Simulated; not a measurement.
## CrSBr: which magnetic order is lowest

A self-consistent run ends on one state, which hangs on the start. Several orders of CrSBr are therefore started and their energies compared.

Calculated with an electronic-structure code; PBEsol with U = 3.5 eV on Cr d; plane-wave spin-polarised DFT, collinear, default PAW files, self-consistent single point.

**Measured values to reproduce.**

“Spin waves and magnetic exchange Hamiltonian in CrSBr” (2022, arxiv:2204.12461) reports for CrSBr, layered orthorhombic van der Waals, by single crystal neutron diffraction refinement (vapour-grown plate-shaped single crystal, 5 K): moment (static ordered moment per Cr) 3.56 ± 0.02 μB [refined moment exceeds the spin-only 3 muB; authors attribute the excess to a small …].

Report form: the programs' logs are mostly left out.

### 1. Starting point

Symmetry: Pmmn, No. 59, orthorhombic system. Conventional cell: a = 3.540 Å, b = 4.755 Å, c = 8.394 Å, α = 90.00°, β = 90.00°, γ = 90.00°. Nearest to Cr lie 4 S at 2.39 to 2.42 Å and 2 Br at 2.51 Å. S has 4 Cr at 2.39 to 2.42 Å nearest. Nearest to Br lie 2 Cr at 2.51 Å. Farther neighbours and most contacts between anions are not listed.

### 2. Run 1 (ferro ++)

A self-consistent run from these starting moments shows which magnetic state they lead to.

All moments start parallel, the simplest order.

Input file input.yaml:

```yaml
crystal:
  lattice:
    - [3.54045614, 0.0, 0.0]
    - [0.0, 4.75547185, 0.0]
    - [0.0, 0.0, 8.39404235]
  atoms:
    - { symbol: Cr, position: [0.5, 0.0, 0.8787434], spin: 3.0 }
    - { symbol: Cr, position: [0.0, 0.5, 0.1212566], spin: 3.0 }
    - { symbol: S, position: [0.5, 0.5, 0.92950143] }
    - { symbol: S, position: [0.0, 0.0, 0.07049857] }
    - { symbol: Br, position: [0.0, 0.0, 0.66595786] }
    - { symbol: Br, position: [0.5, 0.5, 0.33404214] }
magnetization:
  spin_polarized: true
kpoints:
  mp_grid: { grid: [8, 6, 4] }
hamiltonian:
  xc: pbesol
  hubbard: { sites: [{ species: Cr, l: d, u_eff: 3.5 }] }
scf:
  occupations: { method: fermi_dirac, width: 0.1 }
checkpoint:
  write: ground.run
  compress: false
  write_wavefunctions: false
  write_every: 100000
```

Launch:

```console
$ dft run input.yaml --threads 4 --pin off --max-ram 15360MiB --backend cpu --events-out ev --progress --plain --runs-dir out
```

Elapsed: 15 s, on 4 threads of Arm Neoverse V2, shared host; peak memory 0.84 GiB; 57 s of CPU time.

Site moment by atom:

```
atom  site moment (μB)
 Cr1              2.95
 Cr2              2.95
  S3             -0.23
  S4             -0.23
 Br5             -0.07
 Br6             -0.07
```

The run ends ferromagnetic, with moments up to 2.95 μB.

### 3. Start 2: antiferro +−

Opposed moments come next; the k mesh has the same density, so that energies compare.

The shells start from the occupation matrices of the lowest run so far, in the hope that the orders share one orbital state.

Input file input.yaml:

```yaml
crystal:
  lattice:
    - [3.54045614, 0.0, 0.0]
    - [0.0, 4.75547185, 0.0]
    - [0.0, 0.0, 8.39404235]
  atoms:
    - { symbol: Cr, position: [0.5, 0.0, 0.8787434], spin: 3.0 }
    - { symbol: Cr, position: [0.0, 0.5, 0.1212566], spin: -3.0 }
    - { symbol: S, position: [0.5, 0.5, 0.92950143] }
    - { symbol: S, position: [0.0, 0.0, 0.07049857] }
    - { symbol: Br, position: [0.0, 0.0, 0.66595786] }
    - { symbol: Br, position: [0.5, 0.5, 0.33404214] }
magnetization:
  spin_polarized: true
kpoints:
  mp_grid: { grid: [8, 6, 4] }
hamiltonian:
  xc: pbesol
  hubbard:
    occupation_matrices:
      a0_more:
        matrix:
          - [0.8643, 0.0, 0.0, -0.2078, 0.0]
          - [0.0, 0.5404, 0.0, 0.0, 0.0]
          - [0.0, 0.0, 0.98, 0.0, 0.0]
          - [-0.2078, 0.0, 0.0, 0.6327, 0.0]
          - [0.0, 0.0, 0.0, 0.0, 0.987]
      a0_less:
        matrix:
          - [0.1028, 0.0, 0.0, 0.0747, 0.0]
          - [0.0, 0.2474, 0.0, 0.0, 0.0]
          - [0.0, 0.0, 0.062, 0.0, 0.0]
          - [0.0747, 0.0, 0.0, 0.1986, 0.0]
          - [0.0, 0.0, 0.0, 0.0, 0.0626]
      a1_more:
        matrix:
          - [0.8643, 0.0, 0.0, -0.2078, 0.0]
          - [0.0, 0.5404, 0.0, 0.0, 0.0]
          - [0.0, 0.0, 0.98, 0.0, 0.0]
          - [-0.2078, 0.0, 0.0, 0.6327, 0.0]
          - [0.0, 0.0, 0.0, 0.0, 0.987]
      a1_less:
        matrix:
          - [0.1028, 0.0, 0.0, 0.0747, 0.0]
          - [0.0, 0.2474, 0.0, 0.0, 0.0]
          - [0.0, 0.0, 0.062, 0.0, 0.0]
          - [0.0747, 0.0, 0.0, 0.1986, 0.0]
          - [0.0, 0.0, 0.0, 0.0, 0.0626]
    sites:
      - { site: 0, l: d, u_eff: 3.5, starting_ns: [{ spin: up, occupation_matrix: a0_more }, { spin: down, occupation_matrix: a0_less }] }
      - { site: 1, l: d, u_eff: 3.5, starting_ns: [{ spin: up, occupation_matrix: a1_less }, { spin: down, occupation_matrix: a1_more }] }
scf:
  occupations: { method: fermi_dirac, width: 0.1 }
  lower_state_search: "off"
checkpoint:
  write: ground.run
  compress: false
  write_wavefunctions: false
  write_every: 100000
```

The job ended after 25 s (4 threads; peak memory 0.81 GiB; 1.7 min of CPU time).

Site moment by atom:

```
atom  site moment (μB)
 Cr1              2.90
 Cr2             -2.90
  S3              0.04
  S4             -0.04
 Br5             -0.06
 Br6              0.06
```

The run ends antiferromagnetic, with moments up to 2.90 μB, 21.9 meV an atom above the first run in free energy.

### 4. Order 3, typed as antiferro q=(1/2,1/2,0) +−+−

Wavevectors q are in fractions of the reciprocal vectors of the first cell as typed.

To compare like with like, the orbital state of the lowest run so far is carried over.

This order needs a doubled cell of 12 atoms.

Changes to input.yaml since step 3:

```diff
@@ -2,11 +2,17 @@
   lattice:
-    - [3.54045614, 0.0, 0.0]
-    - [0.0, 4.75547185, 0.0]
+    - [7.08091228, 0.0, 0.0]
+    - [3.54045614, 4.75547185, 0.0]
     - [0.0, 0.0, 8.39404235]
   atoms:
-    - { symbol: Cr, position: [0.5, 0.0, 0.8787434], spin: 3.0 }
-    - { symbol: Cr, position: [0.0, 0.5, 0.1212566], spin: -3.0 }
+    - { symbol: Cr, position: [0.25, 0.0, 0.8787434], spin: 3.0 }
+    - { symbol: Cr, position: [0.75, 0.0, 0.8787434], spin: -3.0 }
+    - { symbol: Cr, position: [0.75, 0.5, 0.1212566], spin: 3.0 }
+    - { symbol: Cr, position: [0.25, 0.5, 0.1212566], spin: -3.0 }
+    - { symbol: S, position: [0.0, 0.5, 0.92950143] }
     - { symbol: S, position: [0.5, 0.5, 0.92950143] }
     - { symbol: S, position: [0.0, 0.0, 0.07049857] }
+    - { symbol: S, position: [0.5, 0.0, 0.07049857] }
     - { symbol: Br, position: [0.0, 0.0, 0.66595786] }
+    - { symbol: Br, position: [0.5, 0.0, 0.66595786] }
+    - { symbol: Br, position: [0.0, 0.5, 0.33404214] }
     - { symbol: Br, position: [0.5, 0.5, 0.33404214] }
@@ -15,3 +21,3 @@
 kpoints:
-  mp_grid: { grid: [8, 6, 4] }
+  mp_grid: { grid: [5, 6, 3] }
 hamiltonian:
@@ -50,3 +56,5 @@
       - { site: 0, l: d, u_eff: 3.5, starting_ns: [{ spin: up, occupation_matrix: a0_more }, { spin: down, occupation_matrix: a0_less }] }
-      - { site: 1, l: d, u_eff: 3.5, starting_ns: [{ spin: up, occupation_matrix: a1_less }, { spin: down, occupation_matrix: a1_more }] }
+      - { site: 1, l: d, u_eff: 3.5, starting_ns: [{ spin: up, occupation_matrix: a0_less }, { spin: down, occupation_matrix: a0_more }] }
+      - { site: 2, l: d, u_eff: 3.5, starting_ns: [{ spin: up, occupation_matrix: a1_more }, { spin: down, occupation_matrix: a1_less }] }
+      - { site: 3, l: d, u_eff: 3.5, starting_ns: [{ spin: up, occupation_matrix: a1_less }, { spin: down, occupation_matrix: a1_more }] }
 scf:
```

It took 17 s on 4 threads; peak memory 1.5 GiB; 64 s of CPU time.

Site moment by atom:

```
atom  site moment (μB)
 Cr1              2.90
 Cr2             -2.90
 Cr3              2.90
 Cr4             -2.90
  S5              0.00
  S6              0.00
  S7              0.00
  S8              0.00
 Br9              0.00
Br10              0.00
Br11              0.00
Br12              0.00
```

The run ends antiferromagnetic, with moments up to 2.90 μB, 24.2 meV an atom above the first run in free energy.

### 5. Order 4, typed as antiferro q=(0,1/2,0) +−+−

The shells start from the occupation matrices of the lowest run so far, in the hope that the orders share one orbital state.

The cell is doubled to 12 atoms to hold this order.

This run holds the same structure in another cell (a 7.081 → 3.540 Å, b 5.929 → 9.511 Å, γ 53.3 → 90.0°).

input.yaml, the sections that differ from step 4:

```yaml
crystal:
  lattice:
    - [3.54045614, 0.0, 0.0]
    - [0.0, 9.5109437, 0.0]
    - [0.0, 0.0, 8.39404235]
  atoms:
    - { symbol: Cr, position: [0.5, 0.0, 0.8787434], spin: 3.0 }
    - { symbol: Cr, position: [0.5, 0.5, 0.8787434], spin: -3.0 }
    - { symbol: Cr, position: [0.0, 0.25, 0.1212566], spin: 3.0 }
    - { symbol: Cr, position: [0.0, 0.75, 0.1212566], spin: -3.0 }
    - { symbol: S, position: [0.5, 0.25, 0.92950143] }
    - { symbol: S, position: [0.5, 0.75, 0.92950143] }
    - { symbol: S, position: [0.0, 0.0, 0.07049857] }
    - { symbol: S, position: [0.0, 0.5, 0.07049857] }
    - { symbol: Br, position: [0.0, 0.0, 0.66595786] }
    - { symbol: Br, position: [0.0, 0.5, 0.66595786] }
    - { symbol: Br, position: [0.5, 0.25, 0.33404214] }
    - { symbol: Br, position: [0.5, 0.75, 0.33404214] }
kpoints:
  mp_grid: { grid: [8, 3, 4] }
# magnetization, hamiltonian, scf, checkpoint: as in step 4
```

The job ended after 18 s (4 threads; peak memory 1.6 GiB).

The run ends antiferromagnetic, with moments up to 2.94 μB, 13.8 meV an atom above the first run in free energy.

### 6. Run 5 (antiferro q=(1/2,0,0) +−+−)

To compare like with like, the orbital state of the lowest run so far is carried over.

This order needs a doubled cell of 12 atoms.

This run holds the same structure in another cell (a 3.540 → 7.081 Å, b 9.511 → 4.755 Å).

input.yaml, the sections that differ from step 5:

```yaml
crystal:
  lattice:
    - [7.08091228, 0.0, 0.0]
    - [0.0, 4.75547185, 0.0]
    - [0.0, 0.0, 8.39404235]
  atoms:
    - { symbol: Cr, position: [0.25, 0.0, 0.8787434], spin: 3.0 }
    - { symbol: Cr, position: [0.75, 0.0, 0.8787434], spin: -3.0 }
    - { symbol: Cr, position: [0.0, 0.5, 0.1212566], spin: 3.0 }
    - { symbol: Cr, position: [0.5, 0.5, 0.1212566], spin: -3.0 }
    - { symbol: S, position: [0.25, 0.5, 0.92950143] }
    - { symbol: S, position: [0.75, 0.5, 0.92950143] }
    - { symbol: S, position: [0.0, 0.0, 0.07049857] }
    - { symbol: S, position: [0.5, 0.0, 0.07049857] }
    - { symbol: Br, position: [0.0, 0.0, 0.66595786] }
    - { symbol: Br, position: [0.5, 0.0, 0.66595786] }
    - { symbol: Br, position: [0.25, 0.5, 0.33404214] }
    - { symbol: Br, position: [0.75, 0.5, 0.33404214] }
kpoints:
  mp_grid: { grid: [4, 6, 4] }
# magnetization, hamiltonian, scf, checkpoint: as in step 5
```

Elapsed: 25 s, on 4 threads; peak memory 1.8 GiB.

The run ends antiferromagnetic, with moments up to 2.89 μB, 21.5 meV an atom above the first run in free energy.

### 7. Energies of the orders

Lowest of the starts tried; no proof of the ground state. Ranking, by row:

```
                 typed order        final state  order kept  energy over the lowest (meV an atom)  energy (meV a magnetic atom)  largest moment (μB)  net moment (μB a cell)  atoms
                    ferro ++      ferromagnetic         yes                                     0                             0                 2.95                   6.001      6
  antiferro q=(0,1/2,0) +-+-  antiferromagnetic         yes                                 13.81                         41.42                2.943                       0     12
  antiferro q=(1/2,0,0) +-+-  antiferromagnetic         yes                                 21.52                         64.56                2.888                       0     12
                antiferro +-  antiferromagnetic         yes                                 21.93                         65.78                2.898                       0      6
antiferro q=(1/2,1/2,0) +-+-  antiferromagnetic         yes                                 24.22                         72.66                2.903                       0     12
```

### 8. Against a Heisenberg model

Couplings from a run on the lowest state (constrained moments), for some of the shells:

```
 pair  distance (Å)  mean J (meV)  range within the shell (meV)
Cr–Cr          3.54          8.59                             0
Cr–Cr          3.60          7.86                             0
Cr–Cr          4.76          2.78                             0
Cr–Cr          5.93        -0.153                             0
Cr–Cr          6.16        0.0633                             0
Cr–Cr          7.02        0.0341                             0
Cr–Cr          7.08        -0.689                             0
Cr–Cr          7.63         0.452                             0
```

With E = −Σ J e·e over ordered pairs, summed pair by pair out to 11.94 Å, the orders cost (meV a magnetic atom):

```
                 typed order  self-consistent  from the couplings
                    ferro ++              0.0                 0.0
  antiferro q=(0,1/2,0) +-+-             41.4                43.5
  antiferro q=(1/2,0,0) +-+-             64.6                66.8
                antiferro +-             65.8                67.2
antiferro q=(1/2,1/2,0) +-+-             72.7                79.2
```

### 9. Summary of results

```
lowest state found                : ferromagnetic (typed ferro ++)
largest site moment in that state : 2.95 μB
net moment a cell in that state   : 6 μB
next state                        : antiferromagnetic, 41.4 meV a magnetic atom higher
```

Of the runs that finished, the ferromagnetic state from the start «ferro ++» lies lowest, with moments up to 2.95 μB, 41 meV a magnetic atom below the next, an antiferromagnetic state. The moments on Cr change by no more than 3 % between the orders, so they keep their size. The couplings rank the orders as the self-consistent runs do; the largest miss is 6.49 meV, on an order at 72.7 meV.

**Limits.** The k meshes of the cells are not all equivalent, which blurs small differences. Only the starts of this study were tried; further patterns, canted and longer-period orders are not in the ranking. Computed site moments are spin alone, inside a sphere; measured ones hold the orbital part as well. The cell is a computed entry of a database, at its computed volume; whether it is the phase that this substance takes at low temperature was not checked, so the results belong to this structure alone.

Comparison with the measured values:

```
        quantity  measured  PBEsol with U = 3.5 eV on Cr d
moment (Cr) (μB)      3.56                  2.95 (-17.1 %)
```

Measured values from arxiv:2204.12461 (2022).

Verdict: The moment is off by -17.1 %. No cell relaxation is part of this session.

[Logs and program files are shortened in this print: banners, set-up blocks, solver, clock and traceback lines can be left out without a mark of their own.]

[Logs are printed without paths, hosts, clocks, repeated set-up lines and the standing remarks that a program may print on its own settings, such as how far it seeks lower states.]

[Hosts, paths, dates, database ids (printed as entryN), source tags and the programs' standing remarks are cut or masked in the printed files.]

[Where a cell is said to come from a database of computed structures, the database is the Materials Project.]
